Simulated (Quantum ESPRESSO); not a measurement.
Computed results, one entry a study. Some values are withheld and marked by numbers in brackets.

**Angle-resolved view of monolayer HfNCl, strain -1 %**

The cell holds 6 atoms: 2 Cl, 2 Hf and 2 N. Its edges and angles: a = 3.529 Å, b = 3.529 Å, c = 21.205 Å, α = 90.0°, β = 90.0°, γ = 120.0°. It derives from HfNCl. How the cell was made: sheets cut from a layered crystal; 1 sheet; biaxial strain (%): -1.; then relaxed. Regions: L1, 1 atom (1 Cl); L2, 2 atoms (1 N and 1 Hf); L3, 2 atoms (1 Hf and 1 N); rest, 1 atom (1 Cl). Vacuum lies along c.

```yaml
method: DFT, PBEsol, plane waves, ultrasoft GBRV pseudopotentials, scalar-relativistic
program: Quantum ESPRESSO 7.5
settings_of_one_run: cutoff 544.2 eV, 12×12×1 k-mesh, fd occupations, smearing width 0.02 eV, gbrv-pbesol-1.5, 32 bands, spectral half width 0.08 eV, supercell matrix ([1, 0, 0], [0, 1, 0], [0, 0, 1]), weights of the smooth orbitals' plane-wave coefficients, renormalised
notes: Spin–orbit coupling is left out, which matters for the heavy atoms here. The affinity uses the Kohn–Sham gap, which is too small, so the true affinity is lower and the true ionisation potential usually higher.
ionisation_potential: 6.61 eV
electron_affinity_kohn_sham: [1]
```

Fill in the bracketed values.

[1] electron affinity (Kohn–Sham) (HfNCl): 4.24 eV. The valence top of monolayer HfNCl, strain -1 % lies 6.61 eV below the vacuum and the lowest empty level 4.24 eV.

Measured cost of this study's runs, whether or not they are used above (HfNCl, 6 atoms, cutoff 544.2 eV), on shared hosts:

| program | run | level | k-mesh | hardware | wall time |
| --- | --- | --- | --- | --- | --- |
| Quantum ESPRESSO's pw.x | relaxation of atoms | PBEsol+D3(BJ) | 6×6×1 | 4 MPI ranks of Intel Xeon at 2.70GHz | 3.8 min |
| Quantum ESPRESSO's pw.x | SCF | PBEsol | 12×12×1 | 4 MPI ranks of Intel Xeon at 2.70GHz | 1.8 min |
| Quantum ESPRESSO's pp.x and average.x | post-processing | PBEsol | 12×12×1 | 1 thread of Intel Xeon at 2.70GHz | 5.1 s |
| Quantum ESPRESSO's pw.x | bands at fixed density | PBEsol | – | 4 MPI ranks of Intel Xeon at 2.70GHz | 78 s |

Each time is that of one step. Some steps read the files of earlier runs, which need not all be listed here.

[Logs are printed without paths, hosts, clocks, repeated set-up lines and the standing remarks that a program may print on its own settings, such as how far it seeks lower states.]

[Hosts, paths, dates, database ids (printed as entryN), source tags and the programs' standing remarks are cut or masked in the printed files.]

[Maps of the electrostatic potential energy from the unnamed code leave out the sawtooth potential of an applied field or a dipole correction, so their vacuum need not be flat; work functions include it.]
